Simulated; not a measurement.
# AlN (F-43m): In_Al, q = +1, part 2 of 2

Aim: the structure, spin and electronic states of In_Al in AlN (F-43m) with charge +1. The model is a cell of 54 host atoms with 1 Al taken out and 1 In put in.

Plane-wave PAW DFT, r2SCAN; relaxation and single points of a defect supercell at fixed charge in a uniform background.

So far: The structure; Relaxation, r2SCAN.

## 3. Single point on the relaxed structure

Level of this step: plane-wave PAW DFT, r2SCAN; single point of a charged defect supercell on the structure relaxed with r2SCAN; PAW set soft_1.

The relaxed structure is kept and the sampling changed to a 2×2×2 shifted mesh. This run also reports how far each state near the gap is spread, and the spin density at the nuclei.

The sampling is now a 2×2×2 shifted mesh.

qp1_M1.point/input.yaml

```yaml
crystal:
  checkpoint: "../qp1_M1.relax.run"
  host: checkpoint
total_charge: 1
basis:
  ecutwfc: 500
  xc_grid: 2
hamiltonian:
  xc: r2scan
  pseudopotentials: { kind: paw, paw: { folder: soft_1 } }
kpoints:
  mp_grid: { grid: [2, 2, 2], shift: [0.5, 0.5, 0.5] }
magnetization:
  spin_polarized: true
  initial_magnetization: 1
  spin_locking: { lock_magnetization: hard }
scf:
  occupations: { method: fermi_dirac, width: 0.01 }
  max_iter: 60
output:
  forces: true
  eigenvalues: true
  charged_corrections:
    epsilon: 4.64
    static_epsilon: 8.51
    defect_position: [0.333333, 0.666667, 0.666667]
  eigenstates: { localisation: true }
  populations: true
  efg: {}
checkpoint:
  read: "../qp1_M1.relax.run"
  write: "../qp1_M1.point.run"
  compress: false
  write_wavefunctions: false
  write_every: 100000
```

Run with:

```
$ dft run input.yaml --threads 4 --pin off --max-ram 7536MiB --backend cpu --events-out ev --progress --plain --runs-dir out
```

Numbers of over 12 decimals in the logs are rounded to 6 here.

The log of the run:

```text
[...]
crystal.checkpoint: the structure is that of <dir>, a `relax` run, at its step 7: its result, under r2scan at a charge of 1 e; 54 atoms read, 0 with a starting moment; crystal.structure_sha256 for this input is
In: output.efg is read without spin–orbit coupling, which moves field gradients at and beside such atoms by some per cent and up to a factor of two; PAW files take it under magnetization.noncollinear and magnetization.spin_orbit
[...]
Crystal: 54 atoms, lattice volume = 563.102 Å³
Basis set: ecut = 500 eV, 14331 PW (Γ), exchange–correlation on 144×144×144 points (8 copies of the dense FFT grid, shifted against one another)
Bands: 167, of which v1, the nominal top of the filled ones, is band 113 counted from 1 (112 counted from 0)
Symmetry: 1 space group operations
[...]
k-points: 4 of 8 (time reversal used)
[...]
Stability of the state it starts from, as read at its close in the collinear treatment: not read, because the mixer in use, unlike msr1, does not test its closes by its own steps (another_mixer); its run was given moments
Starting moments: Σ|m| = 1 μB on 54 of 54 sites; this step starts from the density that it was given
[...]
SCF iter  12: F=-30142.592154 eV  HF=-30142.592154 eV  |F-HF|=2.48e-9  |Δ(HF+E_count)|=   1.02e-8  Δρ=6.25e-7 (↑6.23e-7 ↓6.25e-7)  dr2=4.65e-9  dr2_τ=9.47e-11  dr2_m=2.36e-10  M=1.000 μB ∫|m|=1.138 μB  ethr=1.92e-11  ⟨swp⟩=3.0  Hψ=3146  notcnv=0
SCF 1 converged in 12 iterations: F = -30142.592154 eV  dr2 = 4.65e-9
[...]
this state was not tested for a lower state beside it, because the mixer in use, unlike msr1, does not test its closes by its own steps (another_mixer; see scf.mixing.algorithm and scf.lower_state_search)
SCF converged after 12 iterations
Magnetization: 1.0000 μB (113.0000 up, 112.0000 down)
Absolute magnetization: 1.1417 μB (∫|ρ↑−ρ↓|, with the PAW one-centre terms)
[...]
Per-site moments (μB) at R_I (Å): [(1.2714322903809076e-6, 0.779608), (0.0055026, 0.777289), (-4.7695590648123994e-5, 0.779369), [... 51 left out ...]
Free energy (F): -30142.592154 eV
[...]
Internal energy: -30142.591231 eV  (E = F + TS)
E sigma→0 (E₀):  -30142.591692 eV
Entropy (-TS):   -0.000923 eV (-0.017 meV/atom)
Fermi energy:    7.050178 (↑ 9.152809, ↓ 7.050178) eV
[...]
--- Forces (eV/Å), atoms counted from 1 ---
  atom   1  Al     0.04943964     0.01769629     0.06431709
  atom   2  N     -0.04800418    -0.04070574    -0.08061095
  [... 2 atoms left out ...]
  atom   5  Al     0.04327874     0.02795814    -0.09388900
  [... 11 atoms left out ...]
  atom  17  Al     0.00716062     0.10852791     0.02267212
  atom  18  N      0.12654640    -0.21634944     0.07180571
  [... 2 atoms left out ...]
  atom  21  Al    -0.03303828     0.02292295     0.03183872
  [... 1 atom left out ...]
  atom  23  Al     0.06815814     0.06610791     0.05469240
  [... 6 atoms left out ...]
  atom  30  N      0.18819894    -0.15289791     0.21767105
  [... 2 atoms left out ...]
  atom  33  Al     0.02299140     0.09335011    -0.02007343
  atom  34  N      0.01921788    -0.23495871     0.15439517
  atom  35  In    -0.19267064     0.32327983    -0.24544516
  atom  36  N     -0.06418548    -0.12549426    -0.05547656
  [... 18 atoms left out ...]
  max |Σ_I F_I| component: 1.47e-2 eV/Å
--- PAW observables at the nuclei: V_zz in 10²¹ V/m², potentials from the cell's mean, atoms counted from 1 ---
  [... 8 lines on atoms farther from the defect left out ...]
  atom   5  Al V_zz =    +0.915972   η = 0.4036   by run symmetry: allowed
            electrostatic potential = -1231.294607 V   contact ρ = 10108.301929 e/Å³   contact ρ_s (e/Å³): all electrons -0.086882, valence -0.088873
  [... 22 lines on atoms farther from the defect left out ...]
  atom  17  Al V_zz =    -0.678182   η = 0.5372   by run symmetry: allowed
[...]
atom  18  N  V_zz =    +3.602921   η = 0.2044   by run symmetry: allowed
[...]
atom  21  Al V_zz =    +0.847735   η = 0.4996   by run symmetry: allowed
[...]
atom  23  Al V_zz =    -0.604320   η = 0.3799   by run symmetry: allowed
[...]
atom  30  N  V_zz =    +5.296086   η = 0.1495   by run symmetry: allowed
[...]
atom  33  Al V_zz =    -0.668655   η = 0.4695   by run symmetry: allowed
[...]
atom  34  N  V_zz =    +3.537807   η = 0.2015   by run symmetry: allowed
[...]
atom  35  In V_zz =    +8.817151   η = 0.6332   by run symmetry: allowed
[...]
atom  36  N  V_zz =    +1.778381   η = 0.1740   by run symmetry: allowed
[...]
--- Charged-cell corrections in eV (Makov–Payne, q = +1.000 e, ε = 4.640 of the electrons, 8.510 with the ions) ---
[...]
E_corr1          = +0.542727  (monopole, q²α_M/2εL)
  F Makov-Payne    = n/a  (the rows are of the electrons' constant alone; dft place-levels tells what screens the charge)
[...]
--- Band table (eV; the first three rows and the last of 8) ---
[...]
[... further k-points left out ...]
--- Löwdin populations: 54 sites ---
  site symbol       q [e]    m [muB]
     0     Al      1.8761    -0.0009
     1      N      6.0363     0.0077
  [... 2 atoms left out ...]
     4     Al      1.8797    -0.0080
  [... 11 atoms left out ...]
    16     Al      1.8722    -0.0058
    17      N      5.9585     0.1407
  [... 2 atoms left out ...]
    20     Al      1.8793    -0.0078
  [... 1 atom left out ...]
    22     Al      1.8771    -0.0028
  [... 6 atoms left out ...]
    29      N      5.9118     0.2578
  [... 2 atoms left out ...]
    32     Al      1.8720    -0.0057
    33      N      5.9608     0.1363
    34     In     11.9974     0.0046
    35      N      5.9913     0.0454
  [... 18 atoms left out ...]
  spilling = 0.007470 (of n_electrons = 225.000000)
```

The job ended after 2 min (4 threads of Arm Neoverse V1, shared host; peak memory 3 GiB; 7.7 min of CPU time).

Under r2SCAN at a 2×2×2 shifted mesh the largest force component on this structure is 0.32 eV/Å, so it isn't at rest in these settings.

States next to the filling edge at the first k-point, on the run's own zero (eigenstates.tsv). The participation number counts the atoms that a state is spread over, of 54; bands count from 0.

| spin | band | energy (eV) | occupation | participation | largest share on | share |
| --- | --- | --- | --- | --- | --- | --- |
| down | 105 | 6.619 | 1.00 | 29.2 | N50 | 0.05 |
| down | 106 | 6.667 | 1.00 | 24.7 | N36 | 0.12 |
| down | 107 | 6.669 | 1.00 | 28.2 | N28 | 0.07 |
| down | 108 | 6.692 | 1.00 | 16.6 | N36 | 0.18 |
| down | 109 | 6.834 | 1.00 | 25.8 | N10 | 0.07 |
| down | 110 | 6.856 | 1.00 | 24.9 | N10 | 0.07 |
| down | 111 | 7.081 | 0.04 | 13.0 | N34 | 0.16 |
| down | 112 | 7.228 | 0.00 | 8.5 | N30 | 0.27 |
| down | 113 | 11.886 | 0.00 | 31.6 | In35 | 0.10 |
| down | 114 | 12.169 | 0.00 | 48.3 | Al23 | 0.03 |
| down | 115 | 12.185 | 0.00 | 49.5 | Al9 | 0.03 |
| up | 107 | 6.626 | 1.00 | 24.6 | N36 | 0.11 |
| up | 108 | 6.628 | 1.00 | 26.9 | N28 | 0.08 |
| up | 109 | 6.717 | 1.00 | 24.0 | N30 | 0.11 |
| up | 110 | 6.738 | 1.00 | 22.2 | N18 | 0.10 |
| up | 111 | 6.913 | 1.00 | 33.9 | N30 | 0.05 |
| up | 112 | 6.923 | 1.00 | 31.4 | N18 | 0.06 |
| up | 113 | 11.827 | 0.00 | 27.4 | In35 | 0.12 |
| up | 114 | 12.159 | 0.00 | 48.6 | Al23 | 0.03 |
| up | 115 | 12.180 | 0.00 | 49.3 | Al15 | 0.03 |
| up | 116 | 12.181 | 0.00 | 49.3 | Al27 | 0.03 |
| up | 117 | 12.865 | 0.00 | 41.1 | In35 | 0.08 |

Löwdin populations of the atoms near the centre, and their excess over far atoms of the same element, which can also hold differences between inequivalent host sites (the log counts sites from 0):

| atom | distance from the centre (Å) | electrons | excess |
| --- | --- | --- | --- |
| In35 | 0.02 | 11.997 | - |
| N34 | 2.07 | 5.961 | -0.071 |
| N18 | 2.07 | 5.959 | -0.074 |
| N36 | 2.09 | 5.991 | -0.041 |
| N30 | 2.12 | 5.912 | -0.120 |
| Al5 | 3.12 | 1.880 | 0.007 |
| Al21 | 3.12 | 1.879 | 0.006 |
| Al23 | 3.12 | 1.877 | 0.004 |

The largest moments in the atoms' spheres: N30 0.19, N18 0.10, N34 0.10, N42 0.08, N20 0.08, N50 0.04 μB.

Contact couplings A = (2/3) μ0 ge μB gN μN ρs / (2S h), for each element's most abundant magnetic isotope:

| atom | isotope | distance from the centre (Å) | contact spin density (e/Å³) | A (MHz) |
| --- | --- | --- | --- | --- |
| In35 | 115In | 0.02 | -2.38 | -347.4 |
| Al47 | 27Al | 3.14 | -0.111 | -19.3 |
| Al25 | 27Al | 3.14 | -0.110 | -19.0 |
| Al5 | 27Al | 3.12 | -0.0869 | -15.0 |
| Al21 | 27Al | 3.12 | -0.0848 | -14.6 |
| Al29 | 27Al | 3.15 | -0.0802 | -13.9 |
| N30 | 14N | 2.12 | 0.240 | 11.5 |
| Al37 | 27Al | 5.35 | -0.0606 | -10.5 |
| Al13 | 27Al | 3.13 | -0.0575 | -9.9 |
| Al51 | 27Al | 3.14 | -0.0567 | -9.8 |

From the caveats of place-levels on the r2SCAN run of this state at a 2×2×2 shifted mesh, each cut to its opening words:

- charge +1 (1 μB): it parts from the run at its places by a charge that spreads by about 2.2 Å along one vector (1.3 Å or more is wide), by its potential at epsilon 4.64, taken [...]
- charge +1 (1 μB): a band-filling correction moves a carrier to the host's band edge, which changes its energy by -0.097 eV
- charge +1 (1 μB): the host's ions (past the first shell or, of a walk that freed a part, those that it held) aren't shown at rest: they stand up to 0.064 Å off their sites, 1.66 [...]
- charge +1 (1 μB): flagged: stability check not made

## 4. Results

```json
{
  "charge": "+1",
  "total moment": "1.00 μB, locked in the input",
  "energy gained in the first finished relaxation of this state as set up": "4.10 eV, from the randomly displaced start",
  "largest displacement from the ideal sites": "0.23 Å",
  "neighbours of In35": "N 2.07, N 2.07, N 2.08, N 2.14, Al 3.10, Al 3.11, Al 3.11, Al 3.12, Al 3.12, Al 3.13, Al 3.14, Al 3.15, Al 3.15, Al 3.15 Å",
  "move of In35 off its site": "0.02 Å",
  "states at the filling edge": "highest filled above lowest empty",
  "largest moment in an atom's sphere": "0.19 μB on N30"
}
```

In words: At charge +1 the cell relaxes by 4.10 eV from its start (a figure that depends in part on that start) in its first finished relaxation; after the last one (r2SCAN) atoms stand up to 0.23 Å from the ideal sites. place-levels (r2SCAN) holds charge +1 at 1 μB, and puts (+1/0) at -0.05 eV (with band filling) above the valence top, with a gap of 3.92 eV. The energy fell by 4.100 eV from the randomly displaced start; against the sites as typed, N30 ends farthest off, by 0.23 Å, once the mean shift is taken out. Against a neutral run at the same places, place-levels reads the difference in charge as wide (2.25 Å where it is widest against the cell, wide from 1.31 Å); the carrier so read can be that of either run. Under r2SCAN at a 2×2×2 shifted mesh, the highest filled level lies above the lowest empty one, over k-points or spin channels, under a smearing of 0.01 eV. Under r2SCAN at a 2×2×2 shifted mesh, the place-levels run that reads this state adds a band-filling term of -0.10 eV, which it does where it finds carriers beyond a band edge of the host. Keep in mind: r2SCAN makes the gap too small and tends to spread out bound carriers; spin–orbit coupling, which can matter with heavy atoms, is left out; force components of up to 0.32 eV/Å remain in a run at the final settings.

[Logs are printed without paths, hosts, clocks, repeated set-up lines and the standing remarks that a program may print on its own settings, such as how far it seeks lower states.]

[Hosts, paths, dates, database ids (printed as entryN), source tags and the programs' standing remarks are cut or masked in the printed files.]

[A defect's name tells the site on which it was built; relaxed atoms can leave that site.]

[For some hosts the program warned that the k-mesh of the response run may be too coarse for force constants and the static dielectric constant; such warnings are not shown here.]
